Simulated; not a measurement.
# V_P (+1) in a 54-atom cell of BP (F-43m)

Aim: the structure, spin and electronic states of V_P in BP (F-43m) with charge +1. The model is a cell of 54 host atoms with 1 P taken out.

Program: an electronic-structure code. Level of theory: plane-wave PAW DFT, r2SCAN and HSE06; relaxation and single points of a defect supercell at fixed charge in a uniform background. Results are calculated unless marked as measured.

Most raw output is cut from this account.

In doubt: a hybrid run on one k-point (step 3), which bears on gaps, levels and energies.

### 1. The structure

The cell holds 53 atoms: 27 B and 26 P. Its edges and angles: a = 9.623 Å, b = 9.623 Å, c = 9.623 Å, α = 60.0°, β = 60.0°, γ = 60.0°. It derives from BP (space group F-43m). Nearest the centre at fractional (0.250, 0.583, 0.583): B34 at 1.96 Å, B28 at 1.96 Å, B16 at 1.96 Å, B32 at 1.96 Å, P21 at 3.21 Å, P15 at 3.21 Å, P13 at 3.21 Å, P11 at 3.21 Å. The cell carries charge +1.

As a file:

```xyz
53
Lattice="0.0000 6.8046 6.8046 6.8046 0.0000 6.8046 6.8046 6.8046 0.0000" Properties=species:S:1:pos:R:3 pbc="T T T"
B     0.0000    0.0000    0.0000
P     3.4023    3.4023    3.4023
B     2.2682    2.2682    0.0000
P     5.6705    5.6705    3.4023
B     4.5364    4.5364    0.0000
P     7.9386    7.9386    3.4023
B     2.2682    0.0000    2.2682
P     5.6705    3.4023    5.6705
B     4.5364    2.2682    2.2682
B     6.8046    4.5364    2.2682
P    10.2068    7.9386    5.6705
B     4.5364    0.0000    4.5364
P     7.9386    3.4023    7.9386
B     6.8046    2.2682    4.5364
P    10.2068    5.6705    7.9386
B     9.0727    4.5364    4.5364
P    12.4750    7.9386    7.9386
B     0.0000    2.2682    2.2682
P     3.4023    5.6705    5.6705
B     2.2682    4.5364    2.2682
P     5.6705    7.9386    5.6705
B     4.5364    6.8046    2.2682
P     7.9386   10.2068    5.6705
B     2.2682    2.2682    4.5364
P     5.6705    5.6705    7.9386
B     4.5364    4.5364    4.5364
P     7.9386    7.9386    7.9386
B     6.8046    6.8046    4.5364
P    10.2068   10.2068    7.9386
B     4.5364    2.2682    6.8046
P     7.9386    5.6705   10.2068
B     6.8046    4.5364    6.8046
P    10.2068    7.9386   10.2068
B     9.0727    6.8046    6.8046
P    12.4750   10.2068   10.2068
B     0.0000    4.5364    4.5364
P     3.4023    7.9386    7.9386
B     2.2682    6.8046    4.5364
P     5.6705   10.2068    7.9386
B     4.5364    9.0727    4.5364
P     7.9386   12.4750    7.9386
B     2.2682    4.5364    6.8046
P     5.6705    7.9386   10.2068
B     4.5364    6.8046    6.8046
P     7.9386   10.2068   10.2068
B     6.8046    9.0727    6.8046
P    10.2068   12.4750   10.2068
B     4.5364    4.5364    9.0727
P     7.9386    7.9386   12.4750
B     6.8046    6.8046    9.0727
P    10.2068   10.2068   12.4750
B     9.0727    9.0727    9.0727
P    12.4750   12.4750   12.4750
```

Known beforehand: the electronic dielectric constant, 9.31, and the static one, 9.42, computed on the host (DFPT, PBEsol, on the r2SCAN cell), and a cell off the functional's own equilibrium shifts the ionic part.

The cell's shortest repeat is 9.6 Å.

### 2. Relaxing the atoms, r2SCAN

Each atom starts 0.05 Å or so off its site in a random direction: a symmetric start keeps its symmetry, and would miss off-centre moves and Jahn–Teller distortions. Forces are taken on a 2×2×2 shifted mesh. The cell holds 1 electron fewer than the neutral one, with a uniform background that keeps it neutral on the whole.

qp1.relax/input.yaml

```yaml
crystal:
  lattice:
    - [0.0, 2.26818541, 2.26818541]
    - [2.26818541, 0.0, 2.26818541]
    - [2.26818541, 2.26818541, 0.0]
  atoms:
    - { symbol: B, position: [0.0, 0.0, 0.0] }
    - { symbol: P, position: [0.75, 0.75, 0.75] }
  supercell: [3, 3, 3]
  defects: [{ vacancy: 9 }]
total_charge: 1
basis:
  ecutwfc: 500
  xc_grid: 2
hamiltonian:
  xc: r2scan
  pseudopotentials: { kind: paw, paw: { folder: soft_1 } }
kpoints:
  mp_grid: { grid: [2, 2, 2], shift: [0.5, 0.5, 0.5] }
scf:
  occupations: { method: fixed }
  max_iter: 100
output:
  forces: true
  charged_corrections:
    epsilon: 9.31
    static_epsilon: 9.42
    defect_position: [0.25, 0.583333, 0.583333]
relax:
  f_tol: 0.02
  max_steps: 60
  random_displacement: { amplitude: 0.05, seed: 3615 }
checkpoint:
  write: "../qp1.relax.run"
  compress: false
  write_wavefunctions: true
  write_every: 100000
```

Started as:

```sh
$ dft run input.yaml --threads 4 --pin off --max-ram 14131MiB --backend cpu --events-out ev --progress --plain --runs-dir out
```

It took 2.2 min on 4 threads of Arm Neoverse V1, shared host; peak memory 2.9 GiB.

Step by step:

```csv
step,energy less that of the first step (eV),largest force component (eV/Å)
1,0.0000,2.1930
2,-1.5273,1.1286
3,-1.9870,0.0750
4,-1.9911,0.0224
5,-1.9912,0.0086
```

The atoms that moved most (Å, from the sites as typed, ahead of the random displacement, the mean shift of all atoms taken out):

```csv
atom,dx,dy,dz,length
B28,-0.109,0.110,-0.109,0.190
B32,-0.109,-0.109,0.110,0.190
B16,0.110,-0.109,-0.109,0.190
B34,0.099,0.099,0.099,0.172
P4,0.009,-0.020,0.009,0.024
P45,-0.020,0.009,0.009,0.024
P8,0.009,0.009,-0.020,0.024
P27,-0.018,-0.010,-0.010,0.023
```

The largest force component ends at 0.0086 eV/Å, within the tolerance of 0.02 eV/Å. The energy fell by 1.99 eV, counted from the randomly displaced start.

The atoms nearest to the centre after the run:

```csv
atom,distance (Å)
B34,2.136
B16,2.148
B32,2.156
B28,2.158
P15,3.191
P51,3.192
P45,3.192
P11,3.192
P47,3.193
P13,3.196
P8,3.197
P27,3.197
P4,3.198
P6,3.199
P25,3.203
P21,3.204
```

### 3. Geometry, HSE06

A change of functional changes the forces, most of all where a carrier localises, so the structure is relaxed again under HSE06.

The sampling is now one point at (¼, ¼, ¼).

qp1.hrelax/input.yaml

```yaml
crystal:
  checkpoint: "../qp1.relax.run"
  host: checkpoint
total_charge: 1
basis:
  ecutwfc: 420
  xc_grid: 2
hamiltonian:
  xc: hse06
  pseudopotentials: { kind: paw, paw: { folder: soft_1 } }
kpoints:
  mp_grid: { grid: [1, 1, 1], shift: [0.25, 0.25, 0.25] }
scf:
  occupations: { method: fixed }
  max_iter: 100
output:
  forces: true
  charged_corrections:
    epsilon: 9.31
    static_epsilon: 9.42
    defect_position: [0.25, 0.583333, 0.583333]
relax:
  f_tol: 0.03
  max_steps: 40
  escape_saddle: false
checkpoint:
  write: "../qp1.hrelax.run"
  compress: false
  write_wavefunctions: true
  write_every: 100000
```

It took 3.4 min on 4 threads; peak memory 1.3 GiB.

Step by step:

```csv
step,energy less that of the first step (eV),largest force component (eV/Å)
1,0.0000,0.3021
2,-0.0370,0.1221
3,-0.0445,0.0371
4,-0.0451,0.0031
```

The atoms that moved most (Å):

```csv
atom,dx,dy,dz,length
B34,0.054,0.054,0.054,0.094
B16,0.011,-0.016,-0.017,0.026
B32,-0.016,-0.016,0.010,0.025
B28,-0.016,0.010,-0.016,0.025
P4,-0.011,-0.002,-0.011,0.016
P8,-0.011,-0.011,-0.002,0.016
P45,-0.002,-0.011,-0.011,0.015
P11,0.005,0.005,-0.003,0.007
```

The largest force component ends at 0.0031 eV/Å, within the tolerance of 0.03 eV/Å. The energy fell by 0.05 eV.

Neighbours of the ideal centre at the end:

```csv
atom,distance (Å)
B16,2.173
B32,2.181
B28,2.183
B34,2.229
P51,3.191
P47,3.192
P13,3.196
P15,3.198
P6,3.198
P11,3.199
P25,3.202
P21,3.203
P27,3.204
P45,3.207
P8,3.212
P4,3.213
```

### 4. Single point on the relaxed structure

Defect states can disperse in a cell of this size, so the energy is taken again at a 2×2×2 shifted mesh, on the relaxed structure. This run also reports how far each state near the gap is spread.

The sampling is now a 2×2×2 shifted mesh.

qp1.hyb/input.yaml

```yaml
crystal:
  checkpoint: "../qp1.hrelax.run"
  host: checkpoint
total_charge: 1
basis:
  ecutwfc: 420
  xc_grid: 2
hamiltonian:
  xc: hse06
  pseudopotentials: { kind: paw, paw: { folder: soft_1 } }
kpoints:
  mp_grid: { grid: [2, 2, 2], shift: [0.5, 0.5, 0.5] }
scf:
  occupations: { method: fermi_dirac, width: 0.01 }
  max_iter: 100
output:
  forces: true
  charged_corrections:
    epsilon: 9.31
    static_epsilon: 9.42
    defect_position: [0.25, 0.583333, 0.583333]
  eigenvalues: true
  eigenstates: { localisation: true }
  populations: true
checkpoint:
  read: "../qp1.hrelax.run"
  write: "../qp1.hyb.run"
  compress: false
  write_wavefunctions: false
  write_every: 100000
```

It took 2.7 min on 4 threads; peak memory 4.6 GiB; 9.9 min of CPU time.

Under HSE06 at a 2×2×2 shifted mesh the largest force component on this structure is 0.31 eV/Å, so it isn't at rest in these settings.

From eigenstates.tsv, first k-point; energies on the run's zero. The participation number counts the atoms that a state is spread over, of 53; bands count from 0.

```csv
spin,band,energy (eV),occupation,participation,largest share on,share
both,99,7.128,2.00,47.5,B30,0.03
both,100,7.128,2.00,47.5,B52,0.03
both,101,7.324,2.00,44.7,B9,0.04
both,102,7.671,2.00,10.6,B16,0.15
both,103,7.961,2.00,46.0,B9,0.03
both,104,7.961,2.00,46.0,B9,0.03
both,105,10.297,0.00,6.9,B34,0.36
both,106,10.709,0.00,13.0,B28,0.24
both,107,10.709,0.00,13.0,B16,0.18
both,108,11.080,0.00,41.8,B28,0.08
both,109,11.080,0.00,41.8,B16,0.07
```

Under HSE06 at the first k-point of a 2×2×2 shifted mesh, the highest filled state is spread over 46 of 53 atoms, and the lowest empty one, 2.34 eV above it, is spread over 7 of 53 atoms.

Valence electrons by atom (Löwdin), nearest atoms first, with the excess over far atoms of the same element, which can also hold differences between inequivalent host sites (the log counts sites from 0):

```csv
atom,distance from the centre (Å),electrons,excess
B16,2.17,3.447,-0.160
B32,2.18,3.447,-0.160
B28,2.18,3.447,-0.160
B34,2.23,3.462,-0.145
P51,3.19,4.276,-0.012
P47,3.19,4.276,-0.012
P13,3.20,4.276,-0.012
P15,3.20,4.270,-0.019
```

### 5. What came out

| Property | Result |
| --- | --- |
| charge | +1 |
| total moment | none, the run has no spin polarisation |
| energy gained in the first finished relaxation of this state as set up | 1.99 eV, from the randomly displaced start |
| largest displacement from the ideal sites (HSE06) | 0.27 Å, counted against the far atoms |
| atoms nearest to the centre (HSE06) | B 2.17, B 2.18, B 2.18, B 2.23, P 3.19, P 3.19, P 3.20, P 3.20, P 3.20, P 3.20, P 3.20, P 3.20, P 3.20, P 3.21 Å |
| highest filled state at the first k-point | spread over 46 of 53 atoms |
| lowest empty state at the first k-point | 2.34 eV above it, spread over 7 of 53 atoms |

**Reading.** At charge +1 the cell relaxes by 1.99 eV from its start (a figure that depends in part on that start) in its first finished relaxation; after the last one (HSE06) atoms stand up to 0.27 Å from the ideal sites; at the first k-point the highest filled state is spread over 46 of 53 atoms and the lowest empty one lies 2.34 eV above it. The energy fell by 1.991 eV from the randomly displaced start; against the sites as typed, B28 ends farthest off, by 0.19 Å, once the mean shift is taken out. Under HSE06, first to last step the energy falls by 0.045 eV; the largest move, 0.09 Å, is that of B34. What this leaves open: force components of up to 0.31 eV/Å remain in a run at the final settings.

[Logs are printed without paths, hosts, clocks, repeated set-up lines and the standing remarks that a program may print on its own settings, such as how far it seeks lower states.]

[Hosts, paths, dates, database ids (printed as entryN), source tags and the programs' standing remarks are cut or masked in the printed files.]

[A defect's name tells the site on which it was built; relaxed atoms can leave that site.]

[For some hosts the program warned that the k-mesh of the response run may be too coarse for force constants and the static dielectric constant; such warnings are not shown here.]
